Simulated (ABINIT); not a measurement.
# Aluminum (Fm-3m): electron-phonon coupling, part 5 of 5

Aim: phonons of metallic Aluminum (Fm-3m) and how strongly they couple to the electrons.

ABINIT 10.8.3; DFT PBE, scalar-relativistic, plane waves, PseudoDojo norm-conserving pseudopotentials.

So far, electron-phonon coupling constant: step 10 (coupling on the Fermi surface) 0.386. Also logarithmic mean frequency weighted by the coupling (K): step 10 319. The relaxed cell has a = 4.039 Å (conventional setting).

## Step 11: Electron-phonon sums

The same sum with Gaussians of 0.14 eV shows how far λ hangs on the way of summing.

File eph.abi:

```
# electron-phonon driver
optdriver 7
eph_task 1
getwfk_filepath "nscfo_WFK"
getddb_filepath "all_DDB"
getdvdb_filepath "all_DVDB"
ddb_ngqpt 4 4 4
eph_intmeth 1
eph_fsmear 0.005
eph_fsewin 0.15
symdynmat 0
dipdip 0
dipquad 0
quadquad 0
ph_ngqpt 12 12 12
ph_nqshift 1
ph_qshift 0.0 0.0 0.0
ph_intmeth 1
ph_smear 3.0 meV
ph_ndivsm 8
ph_nqpath 3
ph_qpath 
    0.0 0.0 0.0
    0.5 0.0 0.5
    0.625 0.25 0.625
prtphdos 0

# basis, mesh and filling
ecut 16.0
ngkpt 36 36 36
nshiftk 1
shiftk 0.0 0.0 0.0
istwfk *1
occopt 7
tsmear 0.01
nband 6
nstep 100
diemac 1000000.0
prtebands 0
prtgsr 0

# cell and atoms
acell 5.396704028 5.396704028 5.396704028
rprim 
    0.0 0.7071067812 0.7071067812
    0.7071067812 0.0 0.7071067812
    0.7071067812 0.7071067812 0.0
ntypat 1
znucl 13
natom 1
typat 1
xred 
    0.0 0.0 0.0
pp_dirpath "./pseudo"
pseudos "Al.upf"
```

Started as:

```
> OMP_NUM_THREADS=1 mpirun -n 2 abinit eph.abi > eph.log
```

eph.abo, the main output file:

```text
[banners, grids, parts of the stress and lines that vanish by symmetry left out]
- input  file    -> eph.abi
- output file    -> eph.abo
- root for input  files -> ephi
- root for output files -> epho

 Symmetries : space group Fm -3 m (#225); Bravais cF (face-center cubic)
================================================================================
 Values of the parameters that define the memory need of the present run
     intxc =       0    ionmov =       0      iscf =       7    lmnmax =       6
     lnmax =       6     mgfft =      20  mpssoang =       3    mqgrid =    3001
     natom =       1  nloc_mem =       1    nspden =       1   nspinor =       1
    nsppol =       1      nsym =      48    n1xccc =    2501    ntypat =       1
    occopt =       7   xclevel =       2
-    mband =           6        mffmem =           1         mkmem =         620
       mpw =         349          nfft =        8000          nkpt =        1240
================================================================================
================================================================================

--------------------------------------------------------------------------------
------------- Echo of variables that govern the present computation ------------
--------------------------------------------------------------------------------
-
- outvars: echo of selected default values
-   iomode0 =  0 , fftalg0 =312 , wfoptalg0 =  0
-
- outvars: echo of global parameters not present in the input file
-  max_nthreads =    1
-
 -outvars: echo values of preprocessed input variables --------
            acell      5.3967040280E+00  5.3967040280E+00  5.3967040280E+00 Bohr
              amu      2.69815390E+01
        ddb_ngqpt        4    4    4
           dipdip           0
          dipquad           0
             ecut      1.60000000E+01 Hartree
       eph_fsewin      1.50000000E-01 Hartree
       eph_fsmear      5.00000000E-03 Hartree
      eph_intmeth           1
-          fftalg         312
           istwfk        1    0    0    0    0    0    0    0    0    0
                         0    0    0    0    0    0    0    0    1    0
                         0    0    0    0    0    0    0    0    0    0
                         0    0    0    0    0    0    0    0    0    0
                         0    0    0    0    0    0    0    0    0    0
                       outvar_i_n : Printing only first  50 k-points.
              ixc     -101130
              kpt      0.00000000E+00  0.00000000E+00  0.00000000E+00
                       2.77777778E-02  0.00000000E+00  0.00000000E+00
                       5.55555556E-02  0.00000000E+00  0.00000000E+00
                       8.33333333E-02  0.00000000E+00  0.00000000E+00
                       [...]
                       outvar_i_n : Printing only first  50 k-points.
         kptrlatt       36    0    0      0   36    0      0    0   36
          kptrlen      1.94281345E+02
P           mkmem         620
            natom           1
            nband           6
            ngfft          20      20      20
             nkpt        1240
            nstep         100
             nsym          48
           ntypat           1
              occ      2.000000  1.000000  0.000000  0.000000  0.000000  0.000000
                       2.000000  1.000000  0.000000  0.000000  0.000000  0.000000
                       2.000000  1.000000  0.000000  0.000000  0.000000  0.000000
                       2.000000  1.000000  0.000000  0.000000  0.000000  0.000000
                       [...]
                       prtocc : prtvol=0, do not print more k-points.
           occopt           7
        optdriver           7
       ph_intmeth        1
        ph_ndivsm           8
         ph_ngqpt       12   12   12
        ph_nqpath           3
         ph_smear      1.10247967E-04 Hartree
        prtebands           0
           prtgsr           0
         prtphdos           0
         quadquad           0
            rprim      0.0000000000E+00  7.0710678120E-01  7.0710678120E-01
                       7.0710678120E-01  0.0000000000E+00  7.0710678120E-01
                       7.0710678120E-01  7.0710678120E-01  0.0000000000E+00
          spgroup         225
        symdynmat        0
           symrel      1  0  0   0  1  0   0  0  1      -1  0  0   0 -1  0   0  0 -1
                       0 -1  1   0 -1  0   1 -1  0       0  1 -1   0  1  0  -1  1  0
                      -1  0  0  -1  0  1  -1  1  0       1  0  0   1  0 -1   1 -1  0
                       0  1 -1   1  0 -1   0  0 -1       0 -1  1  -1  0  1   0  0  1
                       [...]
            typat      1
              wtk        0.00002    0.00017    0.00017    0.00017    0.00017    0.00017
                         0.00017    0.00017    0.00017    0.00017    0.00017    0.00017
                         0.00017    0.00017    0.00017    0.00017    0.00017    0.00017
                         0.00009    0.00013    0.00051    0.00051    0.00051    0.00051
                       [...]
                       outvars : Printing only first  50 k-points.
            znucl       13.00000

================================================================================

 chkinp: Checking input parameters for consistency.

================================================================================
== DATASET  1 ==================================================================
-   mpi_nproc: 2, omp_nthreads: 1 (-1 if OMP is not activated)

--- !DatasetInfo
iteration_state: {dtset: 1, }
dimensions: {natom: 1, nkpt: 1240, mband: 6, nsppol: 1, nspinor: 1, nspden: 1, mpw: 349, }
cutoff_energies: {ecut:  16.0, pawecutdg:  -1.0, }
electrons: {nelect:   3.00000000E+00, charge:   0.00000000E+00, occopt:   7.00000000E+00, tsmear:   1.00000000E-02, }
meta: {optdriver: 7, eph_task: 1, }
...

 mkfilename: getwfk from: nscfo_WFK

 mkfilename: getddb from: all_DDB

 mkfilename: getdvdb from: all_DVDB

- Reading GS states from WFK file: nscfo_WFK
- Reading DDB from file: all_DDB
- Reading DVDB from file: all_DVDB

  ==== Info on the Cryst% object ====
 Real(R)+Recip(G) space primitive vectors, cartesian coordinates (Bohr,Bohr^-1):
 R(1)=  0.0000000  3.8160460  3.8160460  G(1)= -0.1310257  0.1310257  0.1310257
 R(2)=  3.8160460  0.0000000  3.8160460  G(2)=  0.1310257 -0.1310257  0.1310257
 R(3)=  3.8160460  3.8160460  0.0000000  G(3)=  0.1310257  0.1310257 -0.1310257
 Unit cell volume ucvol=  1.1114011E+02 bohr^3
 Angles (23,13,12)=  6.00000000E+01  6.00000000E+01  6.00000000E+01 degrees
 Time-reversal symmetry is present
 Reduced atomic positions [iatom, xred, symbol]:
    1)    0.0000000  0.0000000  0.0000000  Al

 DDB file with 8 blocks has been read.
- Cannot find dielectric tensor and Born effective charges in DDB file: all_DDB
 Values initialized with zeros.
- Cannot find quadrupole tensor in DDB file: all_DDB
 Values initialized with zeros.
       Homogeneous q point set in the B.Z.
 Grid q points  :       64
  1)   0.00000000E+00  0.00000000E+00  0.00000000E+00
  2)   2.50000000E-01  0.00000000E+00  0.00000000E+00
  3)   5.00000000E-01  0.00000000E+00  0.00000000E+00
  4)  -2.50000000E-01  0.00000000E+00  0.00000000E+00
  5)   0.00000000E+00  2.50000000E-01  0.00000000E+00
  6)   2.50000000E-01  2.50000000E-01  0.00000000E+00
  7)   5.00000000E-01  2.50000000E-01  0.00000000E+00
  8)  -2.50000000E-01  2.50000000E-01  0.00000000E+00
  9)   0.00000000E+00  5.00000000E-01  0.00000000E+00
 10)   2.50000000E-01  5.00000000E-01  0.00000000E+00
 11)   5.00000000E-01  5.00000000E-01  0.00000000E+00
 12)  -2.50000000E-01  5.00000000E-01  0.00000000E+00
 13)   0.00000000E+00 -2.50000000E-01  0.00000000E+00
 14)   2.50000000E-01 -2.50000000E-01  0.00000000E+00
[...]
58)   2.50000000E-01  5.00000000E-01 -2.50000000E-01
 59)   5.00000000E-01  5.00000000E-01 -2.50000000E-01
 60)  -2.50000000E-01  5.00000000E-01 -2.50000000E-01
 61)   0.00000000E+00 -2.50000000E-01 -2.50000000E-01
 62)   2.50000000E-01 -2.50000000E-01 -2.50000000E-01
 63)   5.00000000E-01 -2.50000000E-01 -2.50000000E-01
 64)  -2.50000000E-01 -2.50000000E-01 -2.50000000E-01

 The interatomic forces have been obtained

--- Pseudopotential description ------------------------------------------------
- pspini: atom type   1  psp file is ./pseudo/Al.upf

   1.22442163E+01                                ecore*ucvol(ha*bohr**3)
--------------------------------------------------------------------------------

 Linear tetrahedron method.
 Mesh step:  10.0 (meV) with npts: 3357
 From emin:  -4.6 to emax:  28.9 (eV)
 Number of k-points in the IBZ: 1240
 Fermi level:   6.96865592E+00 (eV)
 Total electron DOS at Fermi level in states/eV:   3.91272170E-01
 Total number of electrons at eF:    3.0

- Writing electron DOS to file: epho_EDOS

 ==== Fermi surface info ====
 FS integration done with gaussian method and broadening:  0.1 (meV)
 Total number of k-points in the full mesh: 46656
 For spin: 1
    Number of BZ k-points close to the Fermi surface: 40083 [ 85.9 %]
    Maximum number of bands crossing the Fermi level: 4
    min band: 1
    Max band: 4

 q-point =    0.000000E+00    0.000000E+00    0.000000E+00
 Mode number    Frequency (Ha)  Linewidth (Ha)  Lambda(q,n)
    1        0.000000E+00    0.000000E+00    0.000000E+00
    2        0.000000E+00    0.000000E+00    0.000000E+00
    3        0.000000E+00    0.000000E+00    0.000000E+00

 q-point =    2.500000E-01    0.000000E+00    0.000000E+00
 Mode number    Frequency (Ha)  Linewidth (Ha)  Lambda(q,n)
    1        5.059908E-04    4.721759E-07    5.513648E-02
    2        5.059908E-04    4.721758E-07    5.513646E-02
    3        1.034600E-03    5.990091E-06    1.673051E-01

 q-point =    5.000000E-01    0.000000E+00    0.000000E+00
 Mode number    Frequency (Ha)  Linewidth (Ha)  Lambda(q,n)
    1        6.384903E-04    8.583686E-07    6.294855E-02
    2        6.384903E-04    8.583683E-07    6.294853E-02
    3        1.422939E-03    9.540931E-06    1.408766E-01

 q-point =    2.500000E-01    2.500000E-01    0.000000E+00
 Mode number    Frequency (Ha)  Linewidth (Ha)  Lambda(q,n)
    1        6.272657E-04    1.181120E-06    8.974525E-02
    2        6.272657E-04    1.181120E-06    8.974525E-02
    3        1.024603E-03    1.054504E-05    3.003012E-01

 q-point =    5.000000E-01    2.500000E-01    0.000000E+00
 Mode number    Frequency (Ha)  Linewidth (Ha)  Lambda(q,n)
    1        7.872025E-04    2.186454E-06    1.054843E-01
    2        1.012744E-03    2.487503E-06    7.250785E-02
[...]
q-point =   -2.500000E-01    2.500000E-01    0.000000E+00
 Mode number    Frequency (Ha)  Linewidth (Ha)  Lambda(q,n)
[...]
3        1.265460E-03    1.224286E-05    2.285633E-01

 q-point =    5.000000E-01    5.000000E-01    0.000000E+00
 Mode number    Frequency (Ha)  Linewidth (Ha)  Lambda(q,n)
    1        8.934523E-04    3.896049E-06    1.459158E-01
    2        8.934523E-04    3.896049E-06    1.459158E-01
    3        1.510845E-03    1.057706E-05    1.385306E-01

 q-point =   -2.500000E-01    5.000000E-01    2.500000E-01
 Mode number    Frequency (Ha)  Linewidth (Ha)  Lambda(q,n)
    1        9.816264E-04    2.780911E-06    8.628100E-02
    2        1.222645E-03    1.030916E-05    2.061784E-01
    3        1.222645E-03    1.030917E-05    2.061786E-01

 lambda=   0.3602

== END DATASET(S) ==============================================================
================================================================================

 -outvars: echo values of variables after computation
            acell      5.3967040280E+00  5.3967040280E+00  5.3967040280E+00 Bohr
           etotal      0.0000000000E+00
            fcart      0.0000000000E+00  0.0000000000E+00  0.0000000000E+00
           strten      0.0000000000E+00  0.0000000000E+00  0.0000000000E+00
================================================================================
```

It took 13 min on 2 MPI ranks of Intel Xeon 6975P-C (Granite Rapids), shared host.

Numbers from this step:

- electron-phonon coupling constant: 0.3602
- logarithmic mean frequency weighted by the coupling: 323.2 K

Couplings of single modes at the solved wavevectors; frequencies and widths converted from Hartree. Mode couplings:

```csv
q (fractions),mode,frequency (cm⁻¹),lambda,linewidth (GHz)
0.25 0 0,1,111.1,0.0551,3.11
0.25 0 0,2,111.1,0.0551,3.11
0.25 0 0,3,227.1,0.1673,39.41
0.5 0 0,1,140.1,0.0629,5.65
0.5 0 0,2,140.1,0.0629,5.65
0.5 0 0,3,312.3,0.1409,62.78
0.25 0.25 0,1,137.7,0.0897,7.77
0.25 0.25 0,2,137.7,0.0897,7.77
0.25 0.25 0,3,224.9,0.3003,69.38
0.5 0.25 0,1,172.8,0.1055,14.39
0.5 0.25 0,2,222.3,0.0725,16.37
0.5 0.25 0,3,295.3,0.1566,62.4
-0.25 0.25 0,1,154.4,0.0208,2.27
-0.25 0.25 0,2,209.1,0.1318,26.31
-0.25 0.25 0,3,277.7,0.2286,80.55
0.5 0.5 0,1,196.1,0.1459,25.63
0.5 0.5 0,2,196.1,0.1459,25.63
0.5 0.5 0,3,331.6,0.1385,69.59
-0.25 0.5 0.25,1,215.4,0.0863,18.3
-0.25 0.5 0.25,2,268.3,0.2062,67.83
-0.25 0.5 0.25,3,268.3,0.2062,67.83
```

ω_log is not in the output file: it is worked out here from the mode couplings with the weights of the stars. The run also writes an interpolated α²F; it is smeared by 3 meV, which distorts soft spectra, and is not used here.

λ sums to 0.36 on the q mesh, where the acoustic modes at Γ count as zero, against 0.39 by tetrahedra; the strongest single coupling, 0.30, is that of mode 3 at q = (0.25 0.25 0).

## Step 12: Electron-phonon sums

The same sum with Gaussians of 0.27 eV shows how far λ hangs on the way of summing.

Edit eph.abi of step 11 so:

```diff
@@ -8,3 +8,3 @@
 eph_intmeth 1
-eph_fsmear 0.005
+eph_fsmear 0.01
 eph_fsewin 0.15
```

eph.abo, the main output file:

```text
[banners, grids, parts of the stress and lines that vanish by symmetry left out]
- input  file    -> eph.abi
- output file    -> eph.abo
- root for input  files -> ephi
[...]
Symmetries : space group Fm -3 m (#225); Bravais cF (face-center cubic)
[...]
mpw =         349          nfft =        8000          nkpt =        1240
[...]
== DATASET  1 ==================================================================
[...]
cutoff_energies: {ecut:  16.0, pawecutdg:  -1.0, }
[...]
- 13.00000   3.00000  171031                  znucl, zion, pspdat
12 -101130 2 -1 1876                          pspcod,pspxc,lmax,lloc,mmax
     nproj     2     2     2
  pspatm : epsatm=    4.08140545
```

Elapsed: 11 min, on 2 MPI ranks.

The run was cut off at its time limit.

## Step 13: The ways of summing compared

On a dense enough mesh, tetrahedra and narrow Gaussians give the same coupling.

λ by way of summing:

```csv
Fermi-surface sums,lambda (q mesh),ω_log (K),CPU time (s)
tetrahedra,0.3862,319.4,537.4
Gaussian 0.005 Ha,0.3602,323.2,1543
```

On the q mesh λ spans 0.36 to 0.39, so the totals agree within 7 %; the q mesh is not tested by this.

## Step 14: An estimate of Tc

The McMillan formula in Allen and Dynes' form turns λ and ω_log into an estimate; the Coulomb term μ* isn't computed, so a range is typed.

From lambda and omega_log of the tetrahedron sum on the q mesh; mu* is typed. Tc by μ*:

```csv
mu*,Tc (K)
0.1,1.09
0.13,0.44
0.16,0.124
```

With λ = 0.39 (the sum on the mesh) the estimate falls from 1.1 to 0.12 K over the range of μ*; Tc hangs exponentially on λ, whose q mesh was not tested.

## Step 15: Results

| Quantity | Value |
| --- | --- |
| space group after relaxation | Fm-3m |
| volume per atom | 16.5 Å³ |
| q mesh | 4×4×4 |
| lowest mode on the q mesh (acoustic ones at the zone centre apart) | 111.0 cm⁻¹ |
| zero-point energy per atom | 38.8 meV |
| heat capacity at 300 K | 22.8 J/(mol atoms K) |
| vibrational entropy at 300 K | 27.3 J/(mol atoms K) |
| electron-phonon coupling constant | 0.386 |
| logarithmic mean frequency weighted by the coupling | 319.4 K |
| density of states at the Fermi level | 0.391 states/eV/cell |
| imaginary modes on the q mesh | none |

In words: The electron-phonon coupling of Aluminum (Fm-3m) is weak, λ = 0.39 with ω_log = 319 K, which gives an estimated Tc of 0.44 K at μ* = 0.13; the meshes were not tested. Aluminum (Fm-3m) is dynamically stable on the 4×4×4 mesh; its spectrum reaches 332 cm⁻¹. These are harmonic frequencies at zero temperature: anharmonic shifts and linewidths and thermal expansion are left out. In a metal the frequencies hang on the k mesh and the smearing, most of all near Kohn anomalies.

[Host names and launcher messages were left out of these logs when they were recorded.]

[Logs are printed without paths, hosts, clocks, repeated set-up lines and the standing remarks that a program may print on its own settings, such as how far it seeks lower states.]

[Hosts, paths, dates, database ids (printed as entryN), source tags and the programs' standing remarks are cut or masked in the printed files.]
